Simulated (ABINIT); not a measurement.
# A GW chain in ABINIT: SnS2 (Berndtite-2T)

Wanted: ground state, empty states, screening and self-energy for SnS2 (Berndtite-2T).

Calculated with ABINIT 10.8.3; PBE and many-body steps on it, plane waves.

The database entry behind the starting cell differs from later determinations by our own check (c about 0.5 % short), so it need not match the best structure at ambient conditions.

### Step 1. The starting structure

Symmetry: P-3m1, No. 164, trigonal system. Conventional cell: a = 3.639 Å, b = 3.639 Å, c = 5.868 Å, α = 90.00°, β = 90.00°, γ = 120.00°. Nearest to Sn lie 6 S at 2.56 Å. Nearest to S lie 3 Sn at 2.56 Å. Farther neighbours and most contacts between anions are not listed.

The cell and positions come from the Crystallography Open Database and are kept as given unless a step says otherwise.

### Step 2. Ground state

This step: ABINIT 10.8.3; DFT, PBE, plane waves, norm-conserving pseudopotentials.

The ground-state density comes first.

File run.abi:

```
acell 3*1.0 Angstrom
rprim 
  3.639000000016 -0.000000000004 0.000000000000
  -1.819500000005 3.151466444388 0.000000000000
  0.000000000000 0.000000000000 5.868000000000
ntypat 2
znucl 50 16
natom 3
typat 1 2 2
xred 
  0.000000000000 0.000000000000 0.000000000000
  0.333333333333 0.666666666667 0.250000000000
  0.666666666667 0.333333333333 0.750000000000
pp_dirpath "pseudos"
pseudos "Sn.upf, S.upf"
ecut 38
ngkpt 6 6 4
nshiftk 1
shiftk 0 0 0
kptopt 1
chksymbreak 0
nband 22
occopt 1
tolvrs 1e-10
nstep 60
prtwf 0
indata_prefix "in"
outdata_prefix "out"
tmpdata_prefix "tmp"
```

Started as:

```
$ OMP_NUM_THREADS=1 mpirun -n 8 abinit run.abi > log
```

Numbers of over 12 decimals in the logs are rounded to 6 here.

The log of the run:

```text
.Version 10.8.3 of ABINIT. v10.8.2 released Aug 2026.

 Symmetries : space group P-3 m 1 (#164); Bravais hP (primitive hexag.)
================================================================================
 Values of the parameters that define the memory need of the present run
     intxc =       0    ionmov =       0      iscf =       7    lmnmax =       6
     lnmax =       6     mgfft =      64  mpssoang =       3    mqgrid =    3078
     natom =       3  nloc_mem =       1    nspden =       1   nspinor =       1
    nsppol =       1      nsym =      12    n1xccc =    2501    ntypat =       2
    occopt =       1   xclevel =       2
-    mband =          22        mffmem =           1         mkmem =           3
       mpw =        5137          nfft =      102400          nkpt =          24
================================================================================
  Rough estimation (10% accuracy) of disk space for files :
================================================================================

--------------------------------------------------------------------------------
------------- Echo of variables that govern the present computation ------------
--------------------------------------------------------------------------------
 -outvars: echo values of preprocessed input variables --------
            acell      1.8897261259E+00  1.8897261259E+00  1.8897261259E+00 Bohr

      chksymbreak           0
             ecut      3.80000000E+01 Hartree
-          fftalg         312

              ixc     -101130
              kpt      0.00000000E+00  0.00000000E+00  0.00000000E+00
                       1.66666667E-01  0.00000000E+00  0.00000000E+00
                       3.33333333E-01  0.00000000E+00  0.00000000E+00
                       5.00000000E-01  0.00000000E+00  0.00000000E+00
                       1.66666667E-01  1.66666667E-01  0.00000000E+00
                       3.33333333E-01  1.66666667E-01  0.00000000E+00
                       3.33333333E-01  3.33333333E-01  0.00000000E+00
                       0.00000000E+00  0.00000000E+00  2.50000000E-01
                       1.66666667E-01  0.00000000E+00  2.50000000E-01
   [... 13 further rows ...]
                       3.33333333E-01  1.66666667E-01  5.00000000E-01
                       3.33333333E-01  3.33333333E-01  5.00000000E-01
         kptrlatt        6    0    0      0    6    0      0    0    4
          kptrlen      4.12602802E+01
P           mkmem           3
            natom           3
            nband          22
            ngfft          40      40      64
             nkpt          24
            nstep          60
             nsym          12
           ntypat           2
              occ      2.000000  2.000000  2.000000  2.000000  2.000000  2.000000
                       2.000000  2.000000  2.000000  2.000000  2.000000  2.000000
                       2.000000  2.000000  2.000000  2.000000  2.000000  0.000000
                       0.000000  0.000000  0.000000  0.000000
            prtwf           0
            rprim      3.6390000000E+00 -4.0000000000E-12  0.0000000000E+00
[...]
spgroup         164

           tolvrs      1.00000000E-10

             xred      0.0000000000E+00  0.0000000000E+00  0.0000000000E+00
[...]
znucl       50.00000   16.00000

================================================================================

 chkinp: Checking input parameters for consistency.

================================================================================
== DATASET  1 ==================================================================
-   mpi_nproc: 8, omp_nthreads: 1 (-1 if OMP is not activated)

--- !DatasetInfo
iteration_state: {dtset: 1, }
dimensions: {natom: 3, nkpt: 24, mband: 22, nsppol: 1, nspinor: 1, nspden: 1, mpw: 5137, }
cutoff_energies: {ecut:  38.0, pawecutdg:  -1.0, }
electrons: {nelect:   3.40000000E+01, charge:   0.00000000E+00, occopt:   1.00000000E+00, tsmear:   1.00000000E-02, }

 Real(R)+Recip(G) space primitive vectors, cartesian coordinates (Bohr,Bohr^-1):
 R(1)=  6.8767134  0.0000000  0.0000000  G(1)=  0.1454183  0.0839573  0.0000000
 R(2)= -3.4383567  5.9554085  0.0000000  G(2)=  0.0000000  0.1679146  0.0000000
 R(3)=  0.0000000  0.0000000 11.0889129  G(3)=  0.0000000  0.0000000  0.0901802
 Unit cell volume ucvol=  4.5413131E+02 bohr^3
 Angles (23,13,12)=  9.00000000E+01  9.00000000E+01  1.20000000E+02 degrees

 getcut: wavevector=  0.0000  0.0000  0.0000  ngfft=  40  40  64
         ecut(hartree)=     38.000   => boxcut(ratio)=   2.07986

--- Pseudopotential description ------------------------------------------------
- Sn Generated using ONCVPSP code by D. R. Hamann
- 50.00000  22.00000  171031                  znucl, zion, pspdat
12 -101130 2 -1 1628                          pspcod,pspxc,lmax,lloc,mmax
     nproj     2     2     2
  pspatm : epsatm=   27.31087254
         --- l  ekb(1:nproj) -->
[...]
pspatm: atomic psp has been read  and splines computed

- S Generated using ONCVPSP code by D. R. Hamann
- 16.00000   6.00000  220131                  znucl, zion, pspdat
12 -101130 2 -1 1148                          pspcod,pspxc,lmax,lloc,mmax
     nproj     2     2     2
  pspatm : epsatm=    9.04179067
         --- l  ekb(1:nproj) -->
[...]
--------------------------------------------------------------------------------

_setup2: Arith. and geom. avg. npw (full set) are    5081.979    5081.955

================================================================================

--- !BeginCycle
iteration_state: {dtset: 1, }
solver: {iscf: 7, nstep: 60, nline: 4, wfoptalg: 0, }
tolerances: {tolvrs: 1.00E-10, }

     iter   Etot(hartree)      deltaE(h)  residm     vres2
 ETOT  1  -243.09559311111    -2.431E+02 3.135E-01 3.177E+02
 ETOT  2  -243.60106327769    -5.055E-01 2.625E-02 7.136E+01
 ETOT  3  -243.60848805331    -7.425E-03 1.358E-03 1.043E+00
 ETOT  4  -243.60855141526    -6.336E-05 9.479E-04 7.128E-02
 ETOT  5  -243.60855426352    -2.848E-06 2.441E-03 2.018E-02
 ETOT  6  -243.60855780929    -3.546E-06 7.757E-04 3.293E-03
 ETOT  7  -243.60855805948    -2.502E-07 1.059E-03 6.558E-05
 ETOT  8  -243.60855806143    -1.949E-09 2.027E-04 2.770E-05
 ETOT  9  -243.60855806284    -1.411E-09 2.233E-04 8.675E-08
 ETOT 10  -243.60855806286    -1.796E-11 5.654E-05 2.955E-09
 ETOT 11  -243.60855806287    -9.635E-12 4.035E-05 5.027E-11

 At SCF step   11       vres2   =  5.03E-11 < tolvrs=  1.00E-10 =>converged.

 Cartesian components of stress tensor (hartree/bohr^3)
  sigma(1 1)=  3.00282790E-05  sigma(3 2)=  0.00000000E+00
  sigma(2 2)=  3.00282790E-05  sigma(3 1)=  0.00000000E+00
  sigma(3 3)=  4.78595143E-05  sigma(2 1)=  1.10697327E-15

--- !ResultsGS
iteration_state: {dtset: 1, }
comment   : Summary of ground state results
lattice_vectors:
- [  6.8767134,  -0.0000000,   0.0000000, ]
- [ -3.4383567,   5.9554085,   0.0000000, ]
- [  0.0000000,   0.0000000,  11.0889129, ]
lattice_lengths: [   6.87671,    6.87671,   11.08891, ]
lattice_angles: [ 90.000,  90.000, 120.000, ] # degrees, (23, 13, 12)
lattice_volume:   4.5413131E+02
convergence: {deltae: -9.635E-12, res2:  5.027E-11, residm:  4.035E-05, diffor: null, }
etotal    :  -2.43608558E+02
entropy   :   0.00000000E+00
fermie    :   1.78658555E-01
cartesian_stress_tensor: # hartree/bohr^3
- [  3.00282790E-05,   1.10697327E-15,   0.00000000E+00, ]
- [  1.10697327E-15,   3.00282790E-05,   0.00000000E+00, ]
- [  0.00000000E+00,   0.00000000E+00,   4.78595143E-05, ]
pressure_GPa:  -1.0583E+00
xred      :
- [  0.0000E+00,   0.0000E+00,   0.0000E+00, Sn]
- [  3.3333E-01,   6.6667E-01,   2.5000E-01,  S]
- [  6.6667E-01,   3.3333E-01,   7.5000E-01,  S]
cartesian_forces: # hartree/bohr
- [  2.03937450E-31,   1.53066344E-30,  -2.89120579E-19, ]
- [ -1.63149960E-30,  -7.30008717E-30,   4.88343865E-03, ]
- [  1.42756215E-30,   5.76942373E-30,  -4.88343865E-03, ]
force_length_stats: {min:   2.89120579E-19, max:   4.88343865E-03, mean:   3.25562577E-03, }

 Integrated electronic density in atomic spheres:
 ------------------------------------------------
 Atom  Sphere_radius  Integrated_density
[...]
2        2.00000          3.88071447
    3        2.00000          3.88071447
================================================================================

 ----iterations are completed or convergence reached----

 Mean square residual over all n,k,spin=   19.239E-08; max=  40.351E-06
 reduced coordinates (array xred) for    3 atoms
       0.000000000000      0.000000000000      0.000000000000
       0.333333333333      0.666666666667      0.250000000000
       0.666666666667      0.333333333333      0.750000000000
 rms dE/dt=  2.5528E-02; max dE/dt=  5.4152E-02; dE/dt below (all hartree)
    1       0.000000000000      0.000000000000      0.000000000000
    2       0.000000000000      0.000000000000     -0.054152025881
    3      -0.000000000000     -0.000000000000      0.054152025881

 cartesian coordinates (angstrom) at end:
    1      0.000000     0.000000     0.000000
    2      2e-12     2.100978     1.467000
    3      1.819500     1.050489     4.401000

 cartesian forces (hartree/bohr) at end:
    1      0.000000     0.000000    -0.000000
    2     -0.000000    -0.000000     0.00488344
    3      0.000000     0.000000    -0.00488344
 frms,max,avg= 2.3020751E-03 4.8834387E-03   0.000E+00  0.000E+00  0.000E+00 h/b

 cartesian forces (eV/Angstrom) at end:
    1      0.000000     0.000000    -0.000000
    2     -0.000000    -0.000000     0.251117
    3      0.000000     0.000000    -0.251117
 frms,max,avg= 1.1837746E-01 2.5111651E-01   0.000E+00  0.000E+00  0.000E+00 e/A
 length scales=  1.889726125908  1.889726125908  1.889726125908 bohr
              =  1.000000000000  1.000000000000  1.000000000000 angstroms
 prteigrs : about to open file out_EIG
 Fermi (or HOMO) energy (hartree) =   0.17866   Average Vxc (hartree)=  -0.36254
 Eigenvalues (hartree) for nkpt=  24  k points:
 kpt#   1, nband= 22, wtk=  0.00694, kpt=  0.0000  0.0000  0.0000 (reduced coord)
  -4.56227   -2.93695   -2.93695   -2.93674   -0.59303   -0.59303   -0.59136   -0.59033
  -0.59033   -0.33160   -0.25474   -0.02983    0.15448    0.15448    0.16447    0.16447
   0.17866    0.25094    0.31295    0.37835    0.37835    0.50567
 prteigrs : prtvol=0 or 1, do not print more k-points.

--- !EnergyTerms
iteration_state     : {dtset: 1, }
comment             : Components of total free energy in Hartree
kinetic             :  8.49631879965579E+01
hartree             :  1.00382262261012E+02
xc                  : -3.33464999965451E+01
Ewald energy        : -1.11605022302957E+02
psp_core            :  3.39860163981790E+00
local_psp           : -2.84323258713377E+02
non_local_psp       : -3.07782894738022E+00
total_energy        : -2.43608558062872E+02
total_energy_eV     : -6.62892656627529E+03
band_energy         : -3.27414052658095E+01

 Cartesian components of stress tensor (hartree/bohr^3)
  sigma(1 1)=  3.00282790E-05  sigma(3 2)=  0.00000000E+00
  sigma(2 2)=  3.00282790E-05  sigma(3 1)=  0.00000000E+00
  sigma(3 3)=  4.78595143E-05  sigma(2 1)=  1.10697327E-15

-Cartesian components of stress tensor (GPa)         [Pressure= -1.0583E+00 GPa]
- sigma(1 1)=  8.83462471E-01  sigma(3 2)=  0.00000000E+00
- sigma(2 2)=  8.83462471E-01  sigma(3 1)=  0.00000000E+00
- sigma(3 3)=  1.40807552E+00  sigma(2 1)=  3.25682781E-11

== END DATASET(S) ==============================================================
================================================================================

 -outvars: echo values of variables after computation  --------
           etotal     -2.4360855806E+02
            nband          22
             nkpt          24
          spgroup         164
 [... the other variables as echoed above ...]

 Calculation completed.
```

Elapsed: 13 s, on 8 MPI ranks of Arm Neoverse V2, shared host; peak memory 0.66 GiB; 1.7 min of CPU time.

Numbers from this step:

```yaml
total_energy: -6628.9266 eV
gap: 1.461 eV
k_of_the_valence_top: 0, 0, 0
k_of_the_conduction_bottom: 0.5, 0, 0.25
least_direct_gap: 1.946 eV
pressure: -1.058 GPa
```

The gap is indirect, with the least direct gap 0.49 eV higher.

The cutoff was set for levels, not for stress, so the pressure can be off by some GPa.

(Part 1 of 3 ends here.)

[Paths, hosts, dates, memory and timing lines, banners, echoed tables and standing remarks are left out of the program output.]

[Logs are printed without paths, hosts, clocks, repeated set-up lines and the standing remarks that a program may print on its own settings, such as how far it seeks lower states.]

[Runs of the session that timed out or met a known fault of the program may be left out.]

[Hosts, paths, dates, database ids (printed as entryN), source tags and the programs' standing remarks are cut or masked in the printed files.]

[G0W0 gaps are taken among the corrected bands and points alone; a level outside them can change the order at an edge.]

[Where the unnamed code stands beside ABINIT at settings called matched, ABINIT's density can come from a denser mesh and the files from another edition; pairs whose starting gaps differed by over 0.03 eV were left out, so agreement reads better than it is.]
